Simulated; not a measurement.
# N_S (−1) in a 56-atom cell of SrAl2S4 (Cccm), part 2 of 2

Wanted: the geometry of N_S at charge −1 in SrAl2S4 (Cccm), and the states that it brings. We take a cell of 56 host atoms with 1 S taken out and 1 N put in.

Plane-wave PAW DFT, PBEsol; relaxation and single points of a defect supercell at fixed charge in a uniform background.

So far: Starting point; Geometry, PBEsol.

## (3) Single point on the relaxed structure

Level of this step: plane-wave PAW DFT, PBEsol; single point of a charged defect supercell on the structure relaxed with PBEsol.

This run also reports how far each state near the gap is spread.

Contents of qm1.point/input.yaml:

```yaml
crystal:
  checkpoint: "../qm1.relax.run"
  host: checkpoint
total_charge: -1
basis:
  ecutwfc: 420
  xc_grid: 2
hamiltonian:
  xc: pbesol
kpoints:
  mp_grid: { grid: [1, 1, 1], shift: [0.25, 0.25, 0.25] }
scf:
  occupations: { method: fixed }
  max_iter: 100
output:
  forces: true
  eigenvalues: true
  charged_corrections:
    epsilon: [5.15, 4.65, 4.64]
    static_epsilon: [9.32, 8.46, 7.92]
    defect_position: [0.322457, 0.677543, 0.588355]
  eigenstates: { localisation: true }
  populations: true
  band_densities: [{ bands: [v1, v1] }, { bands: [c1, c1] }]
  write_density: true
  write_potential: true
  volumetric_format: npy
  elf: true
checkpoint:
  read: "../qm1.relax.run"
  write: "../qm1.point.run"
  compress: false
  write_wavefunctions: false
  write_every: 100000
```

Command:

```console
$ dft run input.yaml --threads 2 --pin off --max-ram 3768MiB --backend cpu --events-out ev --progress --plain --runs-dir out
```

Numbers of over 12 decimals in the logs are rounded to 6 here.

Log:

```text
[...]
crystal.checkpoint: the structure is that of <dir>, a `relax` run, at its step 9: its result, under pbesol at a charge of -1 e; 56 atoms read, 0 with a starting moment; crystal.structure_sha256 for this input is
[...]
Crystal: 56 atoms, lattice volume = 1277.713 Å³
Basis set: ecut = 420 eV, 24919 PW (Γ), exchange–correlation on 200×162×160 points (8 copies of the dense FFT grid, shifted against one another)
Bands: 216, of which v1, the nominal top of the filled ones, is band 160 counted from 1 (159 counted from 0)
Symmetry: 1 space group operations
[...]
k-points: 1
[...]
SCF iter   1: F=—  HF=-64215.477210 eV  |F-HF|=—  |Δ(HF+E_count)|=         —  Δρ=2.80e-6  dr2=9.99e-8  ethr=9.87e-11  ⟨swp⟩=3.0  Hψ=519  notcnv=0
[...]
SCF iter   2: F=-64215.477210 eV  HF=-64215.477210 eV  |F-HF|=1.73e-8  |Δ(HF+E_count)|=   1.92e-8  Δρ=1.59e-6  dr2=3.40e-8  ethr=3.12e-11  ⟨swp⟩=9.0  Hψ=1255  notcnv=0
SCF 1 converged in 2 iterations: F = -64215.477210 eV  dr2 = 3.40e-8
[...]
SCF converged after 2 iterations
Free energy (F): -64215.477210 eV
[...]
Internal energy: -64215.477210 eV  (E = F + TS)
E sigma→0 (E₀):  -64215.477210 eV
Fermi energy:    4.625997 eV
[...]
--- Forces (eV/Å), atoms counted from 1 ---
  atom   1  Sr     0.00096355    -0.00001039     0.00114258
  atom   2  Sr     0.00168256     0.00090375     0.00233763
  [... 3 atoms left out ...]
  atom   6  Sr     0.00019978     0.00058055     0.00085223
  [... 3 atoms left out ...]
  atom  10  Al    -0.00042242    -0.00137038    -0.00050626
  [... 2 atoms left out ...]
  atom  13  Al    -0.00242226    -0.00124236     0.00023284
  [... 12 atoms left out ...]
  atom  26  N      0.00028745    -0.00666481     0.00101961
  [... 2 atoms left out ...]
  atom  29  S      0.00282408     0.00087450     0.00117331
  atom  30  S      0.00226915     0.00326935    -0.00025852
  atom  31  S      0.00185187    -0.00083358     0.00014407
  [... 15 atoms left out ...]
  atom  47  S      0.00300058     0.00086374    -0.00116272
  [... 5 atoms left out ...]
  atom  53  S      0.00132500     0.00063565     0.00101775
  [... 3 atoms left out ...]
  max |Σ_I F_I| component: 7.64e-5 eV/Å
[...]
F Makov-Payne    = n/a  (the rows are of the electrons' constant alone; dft place-levels tells what screens the charge)
[...]
--- Band table (eV) ---
[...]
--- Löwdin populations: 56 sites ---
  site symbol       q [e]
     0     Sr      8.3245
     1     Sr      8.2970
  [... 3 atoms left out ...]
     5     Sr      8.2967
  [... 3 atoms left out ...]
     9     Al      2.3986
  [... 2 atoms left out ...]
    12     Al      2.3586
  [... 12 atoms left out ...]
    25      N      6.2350
  [... 2 atoms left out ...]
    28      S      6.6533
    29      S      6.5741
    30      S      6.5733
  [... 15 atoms left out ...]
    46      S      6.6053
  [... 5 atoms left out ...]
    52      S      6.6047
  [... 3 atoms left out ...]
  spilling = 0.012602 (of n_electrons = 320.000000)
--- Band densities, each state counted as filled ---
  window                                       electrons  max residual (eV)  cut levels
  bands: [v1, v1]                               2.000000            9.5e-10           0
  bands: [c1, c1]                               2.000000             1.7e-4           0
```

Wall time 27 s (2 threads of Arm Neoverse V2, shared host); peak memory 1.8 GiB; 54 s of CPU time.

From eigenstates.tsv, first k-point; energies on the run's zero. The participation number counts the atoms that a state is spread over, of 56; bands count from 0.

```
spin  band  energy (eV)  occupation  participation  largest share on  share
both   154        4.098        2.00           21.1               S27   0.10
both   155        4.160        2.00           27.8               S42   0.06
both   156        4.227        2.00           20.1               S42   0.07
both   157        4.295        2.00           17.8               S29   0.14
both   158        4.558        2.00            3.7               N26   0.51
both   159        4.626        2.00            4.0               N26   0.44
both   160        8.323        0.00           40.7               Sr7   0.05
both   161        8.396        0.00           41.8               Sr3   0.05
both   162        8.439        0.00           46.9               Sr1   0.05
both   163        8.458        0.00           43.1              Al22   0.04
both   164        8.526        0.00           44.9              Al21   0.03
```

Under PBEsol at one point at (¼, ¼, ¼), the highest filled state is spread over 4 of 56 atoms, and the lowest empty one, 3.70 eV above it, is spread over 41 of 56 atoms.

Löwdin populations of the atoms near the centre, and their excess over far atoms of the same element, which can also hold differences between inequivalent host sites (the log counts sites from 0):

```
atom  distance from the centre (Å)  electrons  excess
 N26                          0.38      6.235       -
Al13                          1.91      2.359  -0.102
Al10                          2.22      2.399  -0.062
 Sr2                          2.57      8.297  -0.025
 Sr6                          2.57      8.297  -0.026
 S30                          3.28      6.574   0.000
 S29                          3.46      6.653   0.080
 S31                          3.64      6.573   0.000
```

Smooth density of the highest filled band in the ab plane at fractional z = 0.591, through the centre, with atoms of Sr and Al and N and S within 0.45 Å of it.

Ten steps, logarithmic in the rise over the least value, from '0' (0.00 × 1e-1 Å⁻³) to '9' (8.01 × 1e-1 Å⁻³), each cell a mean:
```
00000000000000000000000000000000000000000
00000000000000000000000000000000000000000
00000000000000001000000000000000000000000
00000002320000100000000000000000000000000
00000013554100000000000000000000000000000
00000013577533210000000000000000000000000
00000001358888642100000000000000000000000
00000000124589863200000000000000000000000
00000000000036764310000000000000000000000
00000000000002444210000000000000000000000
00000000000000122210000000000000000000000
00000000000000000000000000000000000000000
00000000000000000000000000000000000000000
00000000000000000000000000000000000000000
00000000000000000000000000000000000000000
00000000000000000000000000000000000000000
00000000000000000000000000000000000000000
00000000000000000000000000000011000000000
00000000000000000000000000000001100000000
00000000000000000000000000000000000000000
00000000000000000000000000000000000110000
00000000000000000000000000000000000010000
00000000000000000000000000000000000000000
00000000000000000000000000000000000000000
```
Columns run along a (14.7 Å), rows up along b (12.0 Å). Atoms in or near the plane, at fractional coordinates: Sr at (0.38, 0.84), Sr at (0.88, 0.37), Al at (0.13, 0.87), Al at (0.62, 0.38), Al at (0.13, 0.37), Al at (0.63, 0.87), N at (0.29, 0.71), S at (0.83, 0.17), S at (0.34, 0.15), S at (0.84, 0.66).

Smooth density of the lowest empty band in the ab plane at fractional z = 0.591, through the centre, with atoms of Sr and Al and N and S within 0.45 Å of it.

Values in units of 1e-3 Å⁻³, 13 rows by 16 columns, each cell a mean:
```
0.1 0.1 1.6 2.4 1.9 0.8 0.2 0.0 0.2 0.5 1.0 0.3 1.0 2.0 2.1 0.9
0.2 0.2 0.6 2.3 2.5 4.4 0.9 0.2 0.8 1.9 0.5 0.2 0.7 2.2 2.8 1.7
0.6 0.6 1.0 0.5 0.5 0.7 1.0 1.3 0.7 3.4 4.0 0.6 0.3 1.4 3.2 2.7
1.4 0.3 1.1 0.5 0.4 0.9 1.0 0.8 0.2 1.0 3.2 2.2 0.9 1.7 2.3 3.3
1.3 0.2 0.4 0.2 0.2 0.4 0.5 1.1 1.4 0.8 0.9 1.6 0.8 1.0 0.9 1.6
0.2 0.3 0.5 0.4 1.3 1.9 0.6 0.4 1.4 2.9 0.7 1.2 1.0 0.8 0.3 0.4
0.3 0.5 1.0 0.7 2.7 4.5 3.2 0.9 0.5 0.8 0.9 2.2 2.5 1.5 0.7 0.5
1.7 0.7 1.5 0.5 1.8 5.1 5.8 3.3 0.7 0.4 0.8 3.3 4.5 7.9 3.0 2.1
2.5 3.1 0.9 0.8 0.5 3.4 6.5 5.4 1.7 0.5 1.0 2.4 2.9 1.9 4.4 2.9
0.8 1.9 2.4 0.6 0.3 1.5 5.1 6.7 3.1 0.7 3.4 1.9 1.3 0.4 3.9 5.5
2.4 0.6 1.3 1.6 0.8 0.7 2.3 4.2 3.6 0.8 1.6 2.8 1.3 0.9 2.7 3.5
2.4 2.4 0.4 1.1 1.3 0.9 0.3 0.7 0.8 0.4 0.6 0.6 0.3 0.5 1.0 1.4
0.4 0.6 0.8 1.2 0.7 0.4 0.3 0.1 0.1 0.9 1.5 0.2 0.4 1.3 1.0 0.2
```
Columns run along a (14.7 Å), rows up along b (12.0 Å). Atoms in or near the plane, at fractional coordinates: Sr at (0.38, 0.84), Sr at (0.88, 0.37), Al at (0.13, 0.87), Al at (0.62, 0.38), Al at (0.13, 0.37), Al at (0.63, 0.87), N at (0.29, 0.71), S at (0.83, 0.17), S at (0.34, 0.15), S at (0.84, 0.66).

ELF in the ab plane at fractional z = 0.591, through the centre, with atoms of Sr and Al and N and S within 0.45 Å of it. It is the smooth field of the valence electrons, not physical close to the nuclei.

Ten even steps from '0' (0.00) to '9' (0.90), each cell a mean:
```
11236888751012100100012247888752000000000
13321356530158873000124432577531000000000
12441001221169889720134652012310000000000
01343000454127834872013564101332100000000
00122212688733775796101234213787643100000
00000124798886258997200011224899988630000
34321002588348832454112210012689879983001
57886310258757984000137875200368723898301
48999962015788986300268999851037874699610
26999997301357776300158999996203799999830
02689999730012443100025899999620147898730
01368998852000010000012689999840001234310
11235898752000000000012258998741146531000
23442367642000000000123211476530169997300
13564101321000000000023420002310038867850
02456300133100000000012342002543114876884
10134421488653100000000123214888752379997
10001123689988641000000001125899998523664
12321001479988985100233210002588658973000
36886310158842699510268874100368611798301
48999973015884389840158999841036874699720
26899998401689899961037999996202689999730
03689999840147999851014799998620147888620
01479999861001356520001479998741002344200
```
Columns run along a (14.7 Å), rows up along b (12.0 Å). Atoms in or near the plane, at fractional coordinates: Sr at (0.38, 0.84), Sr at (0.88, 0.37), Al at (0.13, 0.87), Al at (0.62, 0.38), Al at (0.13, 0.37), Al at (0.63, 0.87), N at (0.29, 0.71), S at (0.83, 0.17), S at (0.34, 0.15), S at (0.84, 0.66).

## (4) One more run at this charge

The first relaxation is repeated from another random start, with a change in its input.

Contents of qm1.try2/input.yaml:

```yaml
crystal:
  lattice:
    - [0.0, 10.36681714, 10.41477439]
    - [5.91708564, 0.0, 10.41477439]
    - [5.91708564, 10.36681714, 0.0]
  atoms:
    - { symbol: Sr, position: [0.375, 0.875, 0.125] }
    - { symbol: Sr, position: [0.375, 0.875, 0.625] }
    - { symbol: Sr, position: [0.875, 0.375, 0.125] }
    - { symbol: Sr, position: [0.875, 0.375, 0.625] }
    - { symbol: Sr, position: [0.125, 0.625, 0.375] }
    - { symbol: Sr, position: [0.125, 0.625, 0.875] }
    - { symbol: Sr, position: [0.625, 0.125, 0.375] }
    - { symbol: Sr, position: [0.625, 0.125, 0.875] }
    - { symbol: Al, position: [0.11860939, 0.88139061, 0.11981368] }
    - { symbol: Al, position: [0.11860939, 0.88139061, 0.61981368] }
    - { symbol: Al, position: [0.61860939, 0.38139061, 0.11981368] }
    - { symbol: Al, position: [0.61860939, 0.38139061, 0.61981368] }
    - { symbol: Al, position: [0.38139061, 0.61860939, 0.38018632] }
    - { symbol: Al, position: [0.38139061, 0.61860939, 0.88018632] }
    - { symbol: Al, position: [0.88139061, 0.11860939, 0.38018632] }
    - { symbol: Al, position: [0.88139061, 0.11860939, 0.88018632] }
    - { symbol: Al, position: [0.36981368, 0.13018632, 0.36860939] }
    - { symbol: Al, position: [0.36981368, 0.13018632, 0.86860939] }
    - { symbol: Al, position: [0.86981368, 0.63018632, 0.36860939] }
    - { symbol: Al, position: [0.86981368, 0.63018632, 0.86860939] }
    - { symbol: Al, position: [0.13018632, 0.36981368, 0.13139061] }
    - { symbol: Al, position: [0.13018632, 0.36981368, 0.63139061] }
    - { symbol: Al, position: [0.63018632, 0.86981368, 0.13139061] }
    - { symbol: Al, position: [0.63018632, 0.86981368, 0.63139061] }
    - { symbol: S, position: [0.32363615, 0.67636385, 0.09106717] }
    - { symbol: "N", position: [0.32363615, 0.67636385, 0.59106717] }
    - { symbol: S, position: [0.82363615, 0.17636385, 0.09106717] }
    - { symbol: S, position: [0.82363615, 0.17636385, 0.59106717] }
    - { symbol: S, position: [0.17636385, 0.82363615, 0.40893283] }
    - { symbol: S, position: [0.17636385, 0.82363615, 0.90893283] }
    - { symbol: S, position: [0.67636385, 0.32363615, 0.40893283] }
    - { symbol: S, position: [0.67636385, 0.32363615, 0.90893283] }
    - { symbol: S, position: [0.34106717, 0.15893283, 0.07363615] }
    - { symbol: S, position: [0.34106717, 0.15893283, 0.57363615] }
    - { symbol: S, position: [0.84106717, 0.65893283, 0.07363615] }
    - { symbol: S, position: [0.84106717, 0.65893283, 0.57363615] }
    - { symbol: S, position: [0.15893283, 0.34106717, 0.42636385] }
    - { symbol: S, position: [0.15893283, 0.34106717, 0.92636385] }
    - { symbol: S, position: [0.65893283, 0.84106717, 0.42636385] }
    - { symbol: S, position: [0.65893283, 0.84106717, 0.92636385] }
    - { symbol: S, position: [0.41743096, 0.91743096, 0.33256904] }
    - { symbol: S, position: [0.41743096, 0.91743096, 0.83256904] }
    - { symbol: S, position: [0.91743096, 0.41743096, 0.33256904] }
    - { symbol: S, position: [0.91743096, 0.41743096, 0.83256904] }
    - { symbol: S, position: [0.08256904, 0.08256904, 0.16743096] }
    - { symbol: S, position: [0.08256904, 0.08256904, 0.66743096] }
    - { symbol: S, position: [0.58256904, 0.58256904, 0.16743096] }
    - { symbol: S, position: [0.58256904, 0.58256904, 0.66743096] }
    - { symbol: S, position: [0.08256904, 0.58256904, 0.16743096] }
    - { symbol: S, position: [0.08256904, 0.58256904, 0.66743096] }
    - { symbol: S, position: [0.58256904, 0.08256904, 0.16743096] }
    - { symbol: S, position: [0.58256904, 0.08256904, 0.66743096] }
    - { symbol: S, position: [0.41743096, 0.41743096, 0.33256904] }
    - { symbol: S, position: [0.41743096, 0.41743096, 0.83256904] }
    - { symbol: S, position: [0.91743096, 0.91743096, 0.33256904] }
    - { symbol: S, position: [0.91743096, 0.91743096, 0.83256904] }
  host:
    repeats: [1, 1, 1]
    atoms:
      - { symbol: Sr, position: [0.375, 0.875, 0.125] }
      - { symbol: Sr, position: [0.375, 0.875, 0.625] }
      # ... 54 more atoms of the perfect host
total_charge: -1
basis:
  ecutwfc: 420
  xc_grid: 2
hamiltonian:
  xc: pbesol
kpoints:
  mp_grid: { grid: [1, 1, 1], shift: [0.25, 0.25, 0.25] }
scf:
  occupations: { method: fixed }
  max_iter: 100
output:
  forces: true
  charged_corrections:
    epsilon: [5.15, 4.65, 4.64]
    static_epsilon: [9.32, 8.46, 7.92]
    defect_position: [0.322457, 0.677543, 0.588355]
relax:
  f_tol: 0.02
  max_steps: 40
  random_displacement: { amplitude: 0.05, seed: 4563 }
  constraints:
    - { sites: [0, 2, 3, 4, 6, 7, 8, 10, 14, 15, 16, 17, 18, 19, 20, 21, 22, 23, 24, 26, 27, 31, 32, 33, 34, 35, 36, 37, 38, 39, 41, 42, 43, 44, 48, 50, 51, 54], fix: xyz }
```

Log:

```text
[...]
Crystal: 56 atoms, lattice volume = 1277.713 Å³
Basis set: ecut = 420 eV, 24919 PW (Γ), exchange–correlation on 200×162×160 points (8 copies of the dense FFT grid, shifted against one another)
Bands: 216, of which v1, the nominal top of the filled ones, is band 160 counted from 1 (159 counted from 0)
Symmetry: 1 space group operations
k-points: 1
[...]
SCF iter   1: F=—  HF=-64213.100261 eV  |F-HF|=—  |Δ(HF+E_count)|=         —  Δρ=5.64e-3  dr2=8.17e-1  ethr=1.77e-3  ⟨swp⟩=9.0  Hψ=764  notcnv=0  defer=52
[...]
SCF iter   3: F=—  HF=-64212.891580 eV  |F-HF|=—  |Δ(HF+E_count)|=   1.71e-2  Δρ=2.51e-3  dr2=1.55e-1  ethr=4.94e-5  ⟨swp⟩=3.0  Hψ=270  notcnv=0  defer=44
automatic band count: iteration 3 solves 206 bands in place of 216: the levels show a gap, and the empty bands left out lie too high to hold charge; the band table lists the bands solved (type scf.n_extra_bands for more)
SCF iter   4: F=—  HF=-64212.868922 eV  |F-HF|=—  |Δ(HF+E_count)|=   2.27e-2  Δρ=6.50e-4  dr2=6.87e-3  ethr=4.83e-5  ⟨swp⟩=3.0  Hψ=266  notcnv=0  defer=44
[...]
SCF iter   7: F=-64212.869899 eV  HF=-64212.869894 eV  |F-HF|=5.44e-6  |Δ(HF+E_count)|=   4.06e-5  Δρ=1.35e-5  dr2=6.08e-6  ethr=3.12e-9  ⟨swp⟩=6.0  Hψ=715  notcnv=0
SCF 1 converged in 7 iterations: F = -64212.869899 eV  dr2 = 6.08e-6
[...]
relax step   1: F+E_penalty+E_count = -64212.86989915 eV  Δ(F+E_penalty+E_count) = +0.000e0 eV  max|allowed force component| = 3.545e0 eV/Å  Δτ_max = 0.0000 Å  (7 SCF iters, dr2 threshold 1.00e-5 eV, accepted)
[...]
atom   6  Sr    -0.00166692    -0.00191203    -0.00283738
  [... 3 atoms left out ...]
  atom  10  Al     0.00751000    -0.00640003     0.00261008
  [... 2 atoms left out ...]
  atom  13  Al    -0.00359215    -0.00100718    -0.00259979
  [... 12 atoms left out ...]
  atom  26  N     -0.00508172     0.00242299    -0.00167047
  [... 2 atoms left out ...]
  atom  29  S     -0.00014783     0.00958382     0.00172879
  atom  30  S     -0.00225798    -0.00048109    -0.00064594
  atom  31  S      0.00518549    -0.00115188    -0.00039828
  [... 14 atoms left out ...]
  atom  46  S     -0.00969918    -0.00220600     0.00132218
  [... 9 atoms left out ...]
  atom  56  S      0.00406962     0.00234152    -0.00472236
  max |Σ_I F_I| component: 4.38e-5 eV/Å
[...]
E_corr1          = +0.209054  (monopole, in the medium of both constants, with the held ions' static answer)
[...]
--- Band table (eV) ---
[...]
--- Relaxed structure (7 steps of the walk, 7 accepted, 0 SCFs on fresh bases) ---
  F+E_penalty+E_count = -64215.37126234 eV   max|allowed force component| = 1.032e-2 eV/Å
  atoms:
    - { symbol: Sr, position: [0.375, 0.875, 0.125] }
    - { symbol: Sr, position: [0.376437, 0.838325, 0.605592] }
    [... 3 atoms left out ...]
    - { symbol: Sr, position: [0.161612, 0.623775, 0.820574] }
    [... 3 atoms left out ...]
    - { symbol: Al, position: [0.128619, 0.871351, 0.614301] }
    [... 2 atoms left out ...]
    - { symbol: Al, position: [0.372246, 0.627966, 0.406504] }
    [... 12 atoms left out ...]
    - { symbol: N, position: [0.296151, 0.704016, 0.584444] }
    [... 2 atoms left out ...]
    - { symbol: S, position: [0.174566, 0.825444, 0.405424] }
    - { symbol: S, position: [0.176620, 0.823683, 0.908830] }
    - { symbol: S, position: [0.675616, 0.324407, 0.409957] }
    [... 14 atoms left out ...]
    - { symbol: S, position: [0.080778, 0.082982, 0.666774] }
    [... 9 atoms left out ...]
    - { symbol: S, position: [0.916909, 0.919282, 0.830912] }
[key lines of the parts left out:]
SCF converged after 5 iterations
Free energy (F): -64215.371262 eV
Fermi energy:    4.669625 eV
```

It took 2.6 min on 2 threads; peak memory 1.8 GiB.

The run converged with other settings, drawn as a test and not checked for convergence; the results below rest on the first set.

What was changed: neighbours alone relax (within 4.5 A).

Its energy stands 0.106 eV above that of the sound run.

From the caveats of place-levels on the PBEsol run of this state at one point at (¼, ¼, ¼), each cut to its opening words:

- charge −1: how wide its charge is, is not read beside other atoms or cores, and a band state would take no correction
- charge −1: its displacements don't fall off away from the defect: farther atoms stand 0.081 Å off the host's places

## (5) What came out

```json
{"charge": "−1", "total moment": "none, the run has no spin polarisation", "energy gained in the first finished relaxation of this state as set up": "3.31 eV, from the randomly displaced start", "largest displacement from the ideal sites": "0.52 Å", "neighbours of N26": "Al 1.83, Al 1.84, Sr 2.62, Sr 2.62, S 3.14, S 3.34 Å", "correction by place-levels, image charge and alignment (PBEsol)": "0.29 eV", "move of N26 off its site": "0.38 Å", "highest filled state at the first k-point": "spread over 4 of 56 atoms", "lowest empty state at the first k-point": "3.70 eV above it, spread over 41 of 56 atoms"}
```

In words: At charge −1 the cell relaxes by 3.31 eV from its start (a figure that depends in part on that start) in its first finished relaxation; after the last one (PBEsol) atoms stand up to 0.52 Å from the ideal sites; at the first k-point the highest filled state is spread over 4 of 56 atoms and the lowest empty one lies 3.70 eV above it. place-levels (PBEsol) holds charge −1 at 0 μB, and puts (0/−1) at 0.60 eV above the valence top, with a gap of 3.80 eV. The energy fell by 3.309 eV from the randomly displaced start; against the sites as typed, Sr2 ends farthest off, by 0.52 Å, once the mean shift is taken out. Keep in mind: one k-point off the zone centre stands for the whole zone; PBEsol makes the gap too small and tends to spread out bound carriers.

[Logs are printed without paths, hosts, clocks, repeated set-up lines and the standing remarks that a program may print on its own settings, such as how far it seeks lower states.]

[Hosts, paths, dates, database ids (printed as entryN), source tags and the programs' standing remarks are cut or masked in the printed files.]

[A defect's name tells the site on which it was built; relaxed atoms can leave that site.]

[For some hosts the program warned that the k-mesh of the response run may be too coarse for force constants and the static dielectric constant; such warnings are not shown here.]
